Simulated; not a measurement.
**The gap of MoS2 (P6_3/mmc): a ladder of methods and an error budget**

Wanted: the gap of MoS2 (P6_3/mmc) by functionals, hybrids and G0W0, carried to the basis limit, with what remains uncertain.

Program: an electronic-structure code. Level of theory: density functionals, hybrids, G0W0, plane waves, PAW. Results are calculated unless marked as measured.

The database entry behind the starting cell differs from later determinations by our own check (about 0.3 % long), so it need not match the best structure at ambient conditions.

## (1) The structure

The structure is hexagonal, space group P6_3/mmc (No. 194). The conventional cell has a = 3.169 Å, b = 3.169 Å, c = 12.324 Å, α = 90.00°, β = 90.00°, γ = 120.00°. Nearest to Mo lie 6 S at 2.41 Å. Nearest to S lie 3 Mo at 2.41 Å. Farther neighbours and most contacts between anions are not listed.

The cell and positions come from the Crystallography Open Database and are kept as given unless a step says otherwise. The default PAW set here is soft_2. Its files were made with PBE.

## (2) PBE bands

Levels along a band path, at the cheap level, show where the edges lie and whether the meshes to come will hold them.

This step: DFT, PBE, plane waves, PAW.

File input.yaml:

```yaml
crystal:
  lattice:
    - [3.169, 0.0, 0.0]
    - [-1.5845, 2.7444345046, 0.0]
    - [0.0, 0.0, 12.324]
  atoms:
    - { symbol: Mo, position: [0.3333333333, 0.6666666667, 0.25] }
    - { symbol: Mo, position: [0.6666666667, 0.3333333333, 0.75] }
    - { symbol: S, position: [0.3333333333, 0.6666666667, 0.623] }
    - { symbol: S, position: [0.6666666667, 0.3333333333, 0.123] }
    - { symbol: S, position: [0.3333333333, 0.6666666667, 0.877] }
    - { symbol: S, position: [0.6666666667, 0.3333333333, 0.377] }
kpoints:
  mp_grid: { grid: [12, 12, 2] }
  band_path:
    path:
      - [[0.0, 0.0, 0.0], [0.5, 0.0, 0.0], [0.33333333, 0.33333333, 0.0], [0.0, 0.0, 0.0], [0.0, 0.0, 0.5], [0.5, 0.0, 0.5], [0.33333333, 0.33333333, 0.5], [0.0, 0.0, 0.5]]
      - [[0.5, 0.0, 0.5], [0.5, 0.0, 0.0]]
      - [[0.33333333, 0.33333333, 0.5], [0.33333333, 0.33333333, 0.0]]
    npoints: 10
hamiltonian:
  xc: pbe
scf:
  occupations: { method: fermi_dirac, width: 0.02 }
  n_extra_bands: 6
output:
  eigenvalues: true
  write_density: true
  write_potential: true
  elf: true
  volumetric_format: npy
```

Command:

```bash
$ dft run input.yaml --threads 3 --pin off --max-ram 64512MiB --backend cuda --events-out ev --progress --plain --runs-dir out --devices 1 --max-vram 24GiB  # rebuilt from the run's record
```

Numbers of over 12 decimals in the logs are rounded to 6 here.

Log:

```text
scf.n_extra_bands = 6 over 26 filled bands (N_el = 52.0): the run solves 32 bands
GPUs: using 1 of 1 available (devices: 1).
Engine: dft, x86_64-unknown-linux-gnu
Pseudopotentials: kind: paw
Pseudopotential: Mo, paw, valence charge 14, recommended cutoff 420 eV (normal), Mo.paw
Pseudopotential: S, paw, valence charge 6, recommended cutoff 420 eV (normal), S.paw
Functional definition: PBE
  parameter kappa = 0.804
  parameter beta = 0.066725
  exchange = pbe_x(kappa = kappa, mu = beta*pi^2/3)
  correlation = pbe_c(beta = beta)
device memory: the entry about to start is reckoned to put 2.8 GiB on a device that reports 73.3 GiB free (of which the cap on the GPU budget leaves the run 24.0 GiB)
GPU FFT provider: cuFFT
GPU libraries: cuBLAS 13.8.2, cuFFT 12.4.0, cuSOLVER 12.3.4
Crystal: 6 atoms, lattice volume = 107.183 Å³
Basis set: ecut = 420 eV, 2081 PW (Γ)
Bands: 32, of which v1, the nominal top of the filled ones, is band 26 counted from 1 (25 counted from 0)
Symmetry: 24 space group operations
Space group: P63/mmc (ITA 194), of the structure as read, at distance tolerance 4.8e-5 Å
k-points: 38 of 288
Non-local potential: Mo, projectors of the file, l = 0: 3, l = 1: 2, l = 2: 2, l = 3: 1
Non-local potential: S, projectors of the file, l = 0: 2, l = 1: 2, l = 2: 2
PAW form: soft (Blöchl's): semilocal exchange-correlation on the pseudo side does not see the compensation charge
PAW one-centre angular grid: Mo, 590 points (default); XC on 64 Gauss nodes
PAW one-centre angular grid: S, 110 points (default); XC on 64 Gauss nodes
Initial density: superposition of atomic densities (neutral atoms: chi_scale 0, normalization atom), corrected by the library's trained network
Initial wavefunctions: pseudopotential atomic-orbital guess
GPU buffer pool allocated for 51840 grid points (all kernels)
GPU transforms: local potential and band sums: pruned to the plane-wave sphere, on 24×24×90
Functional: x = pbe(κ = 0.804, μ = 0.219515), c = pbe(β = 0.066725)
SCF iter   1: F=—  HF=-13525.527604 eV  |F-HF|=—  |Δ(HF+E_count)|=         —  Δρ=5.48e-3  dr2=7.50e-3  ethr=1.77e-3  ⟨swp⟩=7.6  Hψ=5527  notcnv=0
preconditioner: auto → Resta (q_TF=auto, 2.418 Å⁻¹)  ε∞=8.7  [insulator: Δε(μ)=0.887 eV  Ē_g=7.750 eV  σ=0.020 eV  W_gap=1.00  n_scr=26 (ndim 8)  ℏωp=21.5 eV  f_vac=0.016  D(μ)=0.00/eV (n_scr^D=0)  ε∞_Penn≈8.7]
SCF iter   2: F=—  HF=-13525.536351 eV  |F-HF|=—  |Δ(HF+E_count)|=   8.75e-3  Δρ=3.13e-3  dr2=2.37e-3  ethr=1.44e-5  ⟨swp⟩=2.0  Hψ=2413  notcnv=0  defer=19
SCF iter   3: F=—  HF=-13525.541125 eV  |F-HF|=—  |Δ(HF+E_count)|=   4.77e-3  Δρ=5.08e-4  dr2=6.55e-4  ethr=4.56e-6  ⟨swp⟩=2.0  Hψ=1993  notcnv=0  defer=19
SCF iter   4: F=—  HF=-13525.541070 eV  |F-HF|=—  |Δ(HF+E_count)|=   5.58e-5  Δρ=1.15e-4  dr2=9.79e-6  ethr=1.26e-6  ⟨swp⟩=2.1  Hψ=1552  notcnv=0  defer=19
SCF iter   5: F=—  HF=-13525.541115 eV  |F-HF|=—  |Δ(HF+E_count)|=   4.58e-5  Δρ=4.31e-5  dr2=1.57e-6  ethr=1.88e-8  ⟨swp⟩=2.0  Hψ=1703  notcnv=0  defer=19
SCF iter   6: F=-13525.541117 eV  HF=-13525.541117 eV  |F-HF|=2.21e-8  |Δ(HF+E_count)|=   1.57e-6  Δρ=8.20e-6  dr2=8.59e-8  ethr=1.92e-10  ⟨swp⟩=4.1  Hψ=4192  notcnv=0
SCF 1 converged in 6 iterations: F = -13525.541117 eV  dr2 = 8.59e-8
[...]
device memory: the entry about to start is reckoned to put 4.1 GiB on a device that reports 71.6 GiB free (of which the cap on the GPU budget leaves the run 24.0 GiB)
NSCF: frozen V_eff on 93 k-points, pencils in batches of 32, up to order 144
SCF converged after 6 iterations
Free energy (F): -13525.541117 eV
Harris-Foulkes:  -13525.541117 eV  (|F-HF|=2.21e-8)
Internal energy: -13525.541117 eV  (E = F + TS)
E sigma→0 (E₀):  -13525.541117 eV
Fermi energy:    11.321621 eV
--- Per-component energies (eV) ---
  E_band       = -312.453273
  E_kinetic    = 1312.078073
  E_local      = -3923.161117  (includes V_loc(G=0)·N_el)
  E_nonlocal   = 398.372739
  E_hartree    = 1508.573290
  E_xc         = -757.135128
  E_vxc        = -810.202464  (∫ρ·V_xc dr)
  E_paw        = -8803.052612  (= ΣΔE_a)
  E_vpaw       = -306.676786  (= ΣTr[D̂ρ^β])
  E_aug_tail   = 0.000083  (compensation charges beyond the density's cutoff)
  E_ewald      = -3261.216446
  E_smearing   = -0.000000  (= −TS)
  E_closure    = -0.000000  (closes the sum)
  Σ components = -13525.541117   (vs F -13525.541117, Δ=0.00e0)
--- Band table (eV; the first three rows and the last of 38) ---
  k-point 0: bands = [... 22 lower, 8.7672, 9.7121, 9.7501, 10.8974, 12.9945, 12.9945, 13.0225, 13.0225, ... 2 higher]
  k-point 1: bands = [... 22 lower, 8.7439, 8.7439, 10.6308, 10.6308, 12.9999, 12.9999, 12.9999, 12.9999, ... 2 higher]
  k-point 2: bands = [... 22 lower, 8.8483, 9.7596, 9.8535, 10.6930, 12.8779, 12.9186, 12.9824, 13.0320, ... 2 higher]
  k-point 37: bands = [... 22 lower, 8.0259, 8.0259, 10.2004, 10.2004, 11.9460, 11.9460, 13.1987, 13.1987, ... 2 higher]
```

Elapsed: 4.1 s, on 1 × NVIDIA H100 80GB HBM3 (shared by 3 runs) with 3 threads of AMD EPYC 7R13 (Zen 3), shared host; peak memory 0.99 GiB.

Reading the cycles: dr2 is the Hartree energy of the density residual (eV), the measure of convergence; HF is the Harris–Foulkes estimate of the energy, which meets the free energy F at convergence.

This step gave:

| Item | Value |
| --- | --- |
| filled bands | 26 |
| gap | 0.8845 eV |
| valence top at | Γ |
| conduction bottom at | k = (0.167, 0.167, 0.000) |
| least direct gap | 1.654 eV |

The gap is indirect, with the least direct gap 0.77 eV higher.

The electronic bands at the labelled points (eV, zero at the top of the highest nominally filled band):

```csv
point,band 23,band 24,band 25,band 26,band 27,band 28,band 29,band 30
Γ,-2.13,-1.19,-1.15,0.00,2.10,2.10,2.13,2.13
halfway,-2.30,-1.60,-1.49,-1.36,1.21,1.59,1.80,2.04
M,-1.73,-1.53,-1.40,-1.28,1.60,1.64,2.00,2.26
halfway,-2.78,-2.34,-1.09,-0.91,1.44,1.56,2.30,2.41
K,-2.70,-2.70,-0.77,-0.61,1.05,1.05,1.84,2.83
halfway,-1.80,-1.59,-1.49,-1.46,0.88,1.62,1.71,1.80
Γ,-2.13,-1.19,-1.15,0.00,2.10,2.10,2.13,2.13
halfway,-2.14,-1.84,-0.63,-0.06,2.10,2.10,2.12,2.12
A,-2.15,-2.15,-0.27,-0.27,2.10,2.10,2.10,2.10
halfway,-2.05,-2.05,-1.38,-1.38,1.55,1.55,1.69,1.69
L,-1.63,-1.63,-1.33,-1.33,1.62,1.62,2.14,2.14
halfway,-2.60,-2.60,-0.99,-0.99,1.50,1.50,2.33,2.33
H,-2.87,-2.87,-0.70,-0.70,1.05,1.05,2.30,2.30
halfway,-1.75,-1.75,-1.47,-1.47,1.22,1.22,1.81,1.81
A,-2.15,-2.15,-0.27,-0.27,2.10,2.10,2.10,2.10
jump to L,-1.63,-1.63,-1.33,-1.33,1.62,1.62,2.14,2.14
halfway,-1.70,-1.56,-1.38,-1.29,1.60,1.63,2.04,2.22
M,-1.73,-1.53,-1.40,-1.28,1.60,1.64,2.00,2.26
jump to H,-2.87,-2.87,-0.70,-0.70,1.05,1.05,2.30,2.30
halfway,-2.77,-2.77,-0.75,-0.64,1.05,1.05,1.97,2.68
K,-2.70,-2.70,-0.77,-0.61,1.05,1.05,1.84,2.83
```

Electrostatic potential energy in the ac plane at fractional y = 0.333, with atoms of Mo and S within 0.2 Å of it. With pseudopotentials it is smooth inside the atoms' cores, unlike the true potential.

Values in eV, 24 rows by 16 columns, each cell a mean:
```
 15  15  14  14  14  15  15  15  15  15  15  15  15  15  15  15
 12  11  10  10  10  11  13  14  14  15  15  15  15  15  14  13
  8   5   3   2   4   7  10  12  13  13  13  13  13  13  12  11
  8   7   5   5   6   7   9   9   8   6   5   4   5   7   9   9
  7   9  10  10  10   8   3  -5 -17 -28 -32 -32 -29 -21  -9   1
  1   8  10  11   9   4  -8 -28 -45 -46 -46 -46 -46 -45 -35 -14
  3   8  10  11   9   5  -4 -21 -39 -45 -45 -45 -45 -41 -27  -9
  8   9   9   9   9   8   7   3  -4 -11 -15 -16 -12  -6   1   6
  8   5   3   2   4   7   9  10  11  10  10  10  10  11  11  10
 10   7   5   4   6   8  11  12  14  14  14  14  14  14  13  12
 13  13  12  12  12  13  14  14  15  15  15  15  15  15  15  14
 15  15  15  15  15  15  15  15  15  15  15  15  15  15  15  15
 15  15  15  15  15  15  14  14  13  11  11  10  11  12  13  14
 12  14  14  15  14  13  10   4  -5 -13 -17 -17 -15  -8   2   9
  9  12  13  13  13  10   3 -12 -27 -26 -19 -18 -24 -28 -18  -1
  8  10  11  11  11   9   5  -6 -20 -26 -25 -24 -26 -23 -11   2
  7   5   4   3   4   6   7   7   4   0  -3  -3  -1   3   6   7
  1  -4  -8  -9  -6  -1   4   7   9  10  11  11  11  10   8   6
  3  -1  -4  -5  -3   1   5   8   9   9   9   9   9   9   8   6
  8   8   8   7   8   8   7   3  -4 -12 -16 -16 -13  -7   1   6
  8  11  12  12  12   9   3 -12 -26 -26 -21 -20 -25 -28 -17   0
 10  13  14  14  13  11   5  -7 -22 -26 -23 -23 -25 -24 -12   2
 13  14  15  15  15  14  12  10   5   0  -3  -4  -1   3   8  12
 15  15  15  15  15  15  15  15  14  14  14  14  14  14  15  15
```
Columns run along a (3.2 Å; values clipped at the 3rd and 97th percentile), rows up along c (12.3 Å). Atoms in or near the plane, at fractional coordinates: Mo at (0.67, 0.75), S at (0.67, 0.12), S at (0.67, 0.38).

Valence density in the ac plane at fractional y = 0.333, with atoms of Mo and S within 0.2 Å of it. It is the smooth field of the valence electrons, not physical close to the nuclei.

Values in e/Å³, 24 rows by 16 columns, each cell a mean:
```
0.1 0.1 0.1 0.1 0.1 0.1 0.1 0.1 0.0 0.0 0.0 0.0 0.0 0.0 0.0 0.1
0.2 0.3 0.3 0.3 0.3 0.2 0.2 0.1 0.1 0.1 0.1 0.1 0.1 0.1 0.1 0.1
0.4 0.5 0.5 0.6 0.5 0.4 0.3 0.3 0.2 0.2 0.1 0.1 0.1 0.2 0.2 0.3
0.4 0.5 0.5 0.5 0.5 0.5 0.4 0.4 0.4 0.4 0.4 0.4 0.4 0.3 0.3 0.4
0.4 0.4 0.3 0.3 0.3 0.4 0.5 0.8 1.4 2.3 2.9 3.0 2.5 1.7 0.9 0.5
0.5 0.3 0.2 0.2 0.3 0.4 0.8 2.1 4.1 5.9 6.4 6.4 6.2 4.8 2.7 1.1
0.4 0.3 0.3 0.3 0.3 0.4 0.7 1.6 3.2 4.9 5.7 5.8 5.2 3.8 2.1 0.9
0.4 0.4 0.4 0.4 0.4 0.4 0.4 0.5 0.7 1.1 1.4 1.4 1.2 0.8 0.5 0.4
0.4 0.5 0.6 0.6 0.5 0.5 0.4 0.3 0.3 0.2 0.2 0.2 0.2 0.3 0.3 0.4
0.3 0.4 0.5 0.5 0.4 0.4 0.3 0.2 0.1 0.1 0.1 0.1 0.1 0.1 0.2 0.2
0.1 0.2 0.2 0.2 0.2 0.2 0.1 0.1 0.1 0.1 0.0 0.0 0.0 0.1 0.1 0.1
0.1 0.1 0.1 0.1 0.1 0.1 0.1 0.1 0.1 0.1 0.1 0.1 0.1 0.1 0.0 0.0
0.1 0.0 0.0 0.0 0.0 0.1 0.1 0.1 0.2 0.3 0.3 0.3 0.3 0.2 0.2 0.1
0.2 0.1 0.1 0.1 0.1 0.2 0.3 0.5 0.8 0.9 1.0 1.0 1.0 0.8 0.6 0.4
0.4 0.2 0.2 0.1 0.2 0.3 0.6 0.9 1.1 0.9 0.5 0.4 0.8 1.1 1.0 0.7
0.4 0.3 0.2 0.2 0.3 0.4 0.6 0.9 1.1 1.0 0.8 0.8 1.0 1.1 1.0 0.7
0.4 0.4 0.4 0.4 0.4 0.4 0.4 0.5 0.6 0.7 0.7 0.7 0.7 0.6 0.5 0.5
0.5 0.6 0.8 0.9 0.8 0.6 0.4 0.3 0.3 0.3 0.3 0.3 0.3 0.3 0.3 0.4
0.4 0.5 0.7 0.7 0.6 0.5 0.4 0.4 0.4 0.4 0.4 0.4 0.4 0.4 0.4 0.4
0.4 0.3 0.3 0.3 0.3 0.4 0.5 0.7 0.8 0.9 0.9 0.9 0.9 0.9 0.7 0.5
0.4 0.3 0.2 0.2 0.2 0.4 0.6 0.9 1.1 0.9 0.5 0.4 0.8 1.1 1.0 0.7
0.3 0.2 0.1 0.1 0.2 0.3 0.5 0.8 1.0 1.0 0.9 0.8 1.0 1.1 0.9 0.6
0.1 0.1 0.1 0.1 0.1 0.1 0.2 0.3 0.5 0.7 0.8 0.8 0.7 0.6 0.4 0.2
0.1 0.0 0.0 0.0 0.0 0.0 0.1 0.1 0.1 0.1 0.2 0.2 0.2 0.1 0.1 0.1
```
Columns run along a (3.2 Å), rows up along c (12.3 Å). Atoms in or near the plane, at fractional coordinates: Mo at (0.67, 0.75), S at (0.67, 0.12), S at (0.67, 0.38).

## (3) LDA

Another semilocal functional, at almost no cost, to see the spread among them.

This step: DFT, LDA, plane waves, PAW.

File input.yaml:

```yaml
crystal:
  lattice:
    - [3.169, 0.0, 0.0]
    - [-1.5845, 2.7444345046, 0.0]
    - [0.0, 0.0, 12.324]
  atoms:
    - { symbol: Mo, position: [0.3333333333, 0.6666666667, 0.25] }
    - { symbol: Mo, position: [0.6666666667, 0.3333333333, 0.75] }
    - { symbol: S, position: [0.3333333333, 0.6666666667, 0.623] }
    - { symbol: S, position: [0.6666666667, 0.3333333333, 0.123] }
    - { symbol: S, position: [0.3333333333, 0.6666666667, 0.877] }
    - { symbol: S, position: [0.6666666667, 0.3333333333, 0.377] }
kpoints:
  mp_grid: { grid: [12, 12, 2] }
  band_path:
    path:
      - [0.0, 0.0, 0.0]
      - [0.5, 0.0, 0.0]
      - [0.33333333, 0.33333333, 0.0]
      - [0.0, 0.0, 0.5]
      - [0.5, 0.0, 0.5]
      - [0.33333333, 0.33333333, 0.5]
      - [0.1666666667, 0.1666666667, 0.0]
    npoints: 1
hamiltonian:
  xc: lda
scf:
  occupations: { method: fixed }
  n_extra_bands: 6
output:
  eigenvalues: true
```

Log:

```text
[...]
GPUs: using 1 of 1 available (devices: 1).
[...]
GPU FFT provider: cuFFT
GPU libraries: cuBLAS 13.8.2, cuFFT 12.4.0, cuSOLVER 12.3.4
Crystal: 6 atoms, lattice volume = 107.183 Å³
Basis set: ecut = 420 eV, 2081 PW (Γ)
Bands: 32, of which v1, the nominal top of the filled ones, is band 26 counted from 1 (25 counted from 0)
Symmetry: 24 space group operations
[...]
k-points: 38 of 288
[...]
--- Band table (eV; the first three rows and the last of 38) ---
  k-point 0: bands = [... 22 lower, 8.5284, 9.4653, 9.5076, 10.6695, 12.7469, 12.7469, 12.7745, 12.7745, ... 2 higher]
  k-point 1: bands = [... 22 lower, 8.5050, 8.5050, 10.4003, 10.4003, 12.7523, 12.7523, 12.7523, 12.7523, ... 2 higher]
  k-point 2: bands = [... 22 lower, 8.6085, 9.4794, 9.6534, 10.4632, 12.6181, 12.6588, 12.7338, 12.7941, ... 2 higher]
  k-point 37: bands = [... 22 lower, 7.8144, 7.8144, 9.9394, 9.9394, 11.6869, 11.6869, 12.8898, 12.8898, ... 2 higher]
[key lines of the parts left out:]
SCF converged after 7 iterations
Free energy (F): -13169.703069 eV
Fermi energy:    10.669547 eV
```

It took 6 s on 1 × NVIDIA H100 80GB HBM3 (shared by 3 runs) with 3 threads; peak memory 0.94 GiB; 3.9 s of CPU time.

This step gave:

| Quantity | Value |
| --- | --- |
| gap | 0.8109 eV |
| valence top at | Γ |
| conduction bottom at | k = (0.167, 0.167, 0.000) |
| least direct gap | 1.649 eV |

The gap stands −0.07 eV against PBE.

## (4) PBE+SOC

The many-body steps leave out spin-orbit coupling, so its effect is taken from a two-component run, with twice the bands.

This step: DFT, PBE with spin-orbit coupling, plane waves, PAW.

Edit input.yaml of step 3 so:

```diff
@@ -25,6 +25,9 @@
 hamiltonian:
-  xc: lda
+  xc: pbe
 scf:
-  occupations: { method: fixed }
-  n_extra_bands: 6
+  occupations: { method: fermi_dirac, width: 0.02 }
+  n_extra_bands: 12
+magnetization:
+  noncollinear: true
+  spin_orbit: true
 output:
```

Log:

```text
[...]
GPUs: using 1 of 1 available (devices: 1).
[...]
non-collinear run that drives no moment, with spin-orbit: no starting moment large enough to seed its density (crystal.atoms[].spin), no starting occupations that ask for one, no magnetisation constraint and no magnetic field, so the semilocal B_xc is pinned to zero
[...]
GPU FFT provider: cuFFT
[...]
k-point 0: bands = [... 48 lower, 9.7573, 9.7573, 10.9024, 10.9024, 12.9530, 12.9530, 12.9816, 12.9816, ... 8 higher]
  k-point 1: bands = [... 48 lower, 10.6351, 10.6351, 10.6351, 10.6351, 12.9601, 12.9601, 12.9601, 12.9601, ... 8 higher]
  k-point 2: bands = [... 48 lower, 9.8565, 9.8565, 10.6974, 10.6974, 12.8687, 12.8687, 12.9100, 12.9100, ... 8 higher]
  k-point 37: bands = [... 48 lower, 10.1295, 10.1295, 10.2759, 10.2759, 11.9438, 11.9438, 11.9467, 11.9467, ... 8 higher]
[key lines of the parts left out:]
SCF converged after 9 iterations
Magnetization: |M| = 0.0000 μB,  M = (+0.0000, +0.0000, +0.0000) μB
Free energy (F): -13527.898130 eV
Fermi energy:    11.323868 eV
```

The job ended after 6.5 s (1 × NVIDIA H100 80GB HBM3 (shared by 3 runs) with 3 threads; peak memory 0.99 GiB; 9.3 s of CPU time).

Numbers from this step:

* gap: 0.8790 eV
* valence top at: Γ
* conduction bottom at: k = (0.167, 0.167, 0.000)
* least direct gap: 1.621 eV

The gap stands −0.01 eV against PBE.

## (5) r2SCAN

The meta-GGA depends on the orbitals through the kinetic-energy density, which usually opens the gap somewhat.

This step: DFT, r2SCAN, plane waves, PAW.

Edit input.yaml of step 4 so:

```diff
@@ -25,10 +25,11 @@
 hamiltonian:
-  xc: pbe
+  xc: r2scan
 scf:
-  occupations: { method: fermi_dirac, width: 0.02 }
-  n_extra_bands: 12
-magnetization:
-  noncollinear: true
-  spin_orbit: true
+  occupations: { method: fixed }
+  n_extra_bands: 6
 output:
   eigenvalues: true
+  write_density: true
+  write_potential: true
+  elf: true
+  volumetric_format: npy
```

Log:

```text
[...]
GPUs: using 1 of 1 available (devices: 1).
[...]
GPU FFT provider: cuFFT
GPU libraries: cuBLAS 13.8.2, cuFFT 12.4.0, cuSOLVER 12.3.4
Crystal: 6 atoms, lattice volume = 107.183 Å³
Basis set: ecut = 500 eV, 2739 PW (Γ), exchange–correlation on 96×96×360 points (64 copies of the dense FFT grid, shifted against one another)
[...]
--- Band table (eV; the first three rows and the last of 38) ---
  k-point 0: bands = [... 22 lower, 8.5243, 9.4938, 9.6177, 10.7941, 13.0336, 13.0336, 13.0627, 13.0627, ... 2 higher]
  k-point 1: bands = [... 22 lower, 8.4996, 8.4996, 10.5069, 10.5069, 13.0382, 13.0382, 13.0382, 13.0382, ... 2 higher]
  k-point 2: bands = [... 22 lower, 8.6113, 9.6246, 9.6431, 10.5845, 12.9325, 12.9716, 13.0094, 13.0472, ... 2 higher]
  k-point 37: bands = [... 22 lower, 7.7489, 7.7489, 10.0569, 10.0569, 11.9089, 11.9089, 13.2477, 13.2477, ... 2 higher]
[key lines of the parts left out:]
SCF converged after 7 iterations
Free energy (F): -13564.282374 eV
Fermi energy:    10.794142 eV
```

Run time: 8.1 s. Hardware: 1 × NVIDIA H100 80GB HBM3 (shared by 3 runs) with 3 threads; peak memory 1.1 GiB.

Numbers from this step:

```
gap                  : 0.9893 eV
valence top at       : Γ
conduction bottom at : k = (0.167, 0.167, 0.000)
least direct gap     : 1.763 eV
```

The gap stands +0.10 eV against PBE.

## (6) HSE06

The screened hybrid is the usual rung above semilocal functionals: a quarter of exact exchange, cut off beyond a few ångström.

This step: DFT, HSE06, plane waves, PAW.

Edit input.yaml of step 5 so:

```diff
@@ -13,3 +13,3 @@
 kpoints:
-  mp_grid: { grid: [12, 12, 2] }
+  mp_grid: { grid: [6, 6, 2] }
   band_path:
@@ -25,3 +25,3 @@
 hamiltonian:
-  xc: r2scan
+  xc: hse06
 scf:
@@ -31,5 +31 @@
   eigenvalues: true
-  write_density: true
-  write_potential: true
-  elf: true
-  volumetric_format: npy
```

Log:

```text
[...]
GPUs: using 1 of 1 available (devices: 1).
[...]
davidson cushion auto → on  (no smearing: the cushion is to keep the highest requested band from converging to the state above it; pin scf.eigensolver.cushion to override)
[...]
GPU FFT provider: cuFFT
GPU libraries: cuBLAS 13.8.2, cuFFT 12.4.0, cuSOLVER 12.3.4
Crystal: 6 atoms, lattice volume = 107.183 Å³
Basis set: ecut = 420 eV, 2081 PW (Γ)
[...]
Fermi energy:    10.522562 eV
[...]
--- Band table (eV; the first three rows and the last of 14) ---
  k-point 0: bands = [... 22 lower, 8.1940, 9.1050, 9.2723, 10.5226, 13.3442, 13.3442, 13.3757, 13.3757, ... 2 higher]
  k-point 1: bands = [... 22 lower, 8.1667, 8.1667, 10.2136, 10.2136, 13.3482, 13.3482, 13.3482, 13.3482, ... 2 higher]
  k-point 2: bands = [... 22 lower, 8.2016, 9.1362, 9.2062, 9.6785, 12.6441, 13.0246, 13.1090, 13.2419, ... 2 higher]
  k-point 13: bands = [... 22 lower, 7.2389, 7.2389, 9.8266, 9.8266, 12.0384, 12.0384, 13.5906, 13.5906, ... 2 higher]
[key lines of the parts left out:]
Free energy (F): -13531.565462 eV
```

Wall time 31 s (1 × NVIDIA H100 80GB HBM3 (shared by 3 runs) with 3 threads); peak memory 1.3 GiB.

This step gave:

```
gap                  : 1.444 eV
valence top at       : Γ
conduction bottom at : k = (0.167, 0.167, 0.000)
least direct gap     : 2.116 eV
```

The gap stands +0.56 eV against PBE.

(Part 1 of 3 ends here.)

[Paths, hosts, dates, memory and timing lines, banners, echoed tables and standing remarks are left out of the program output.]

[Logs are printed without paths, hosts, clocks, repeated set-up lines and the standing remarks that a program may print on its own settings, such as how far it seeks lower states.]

[Runs of the session that timed out or met a known fault of the program may be left out.]

[Cells called generated may have been cut or substituted from an entry of the Crystallography Open Database or the Materials Project.]

[Hosts, paths, dates, database ids (printed as entryN), source tags and the programs' standing remarks are cut or masked in the printed files.]
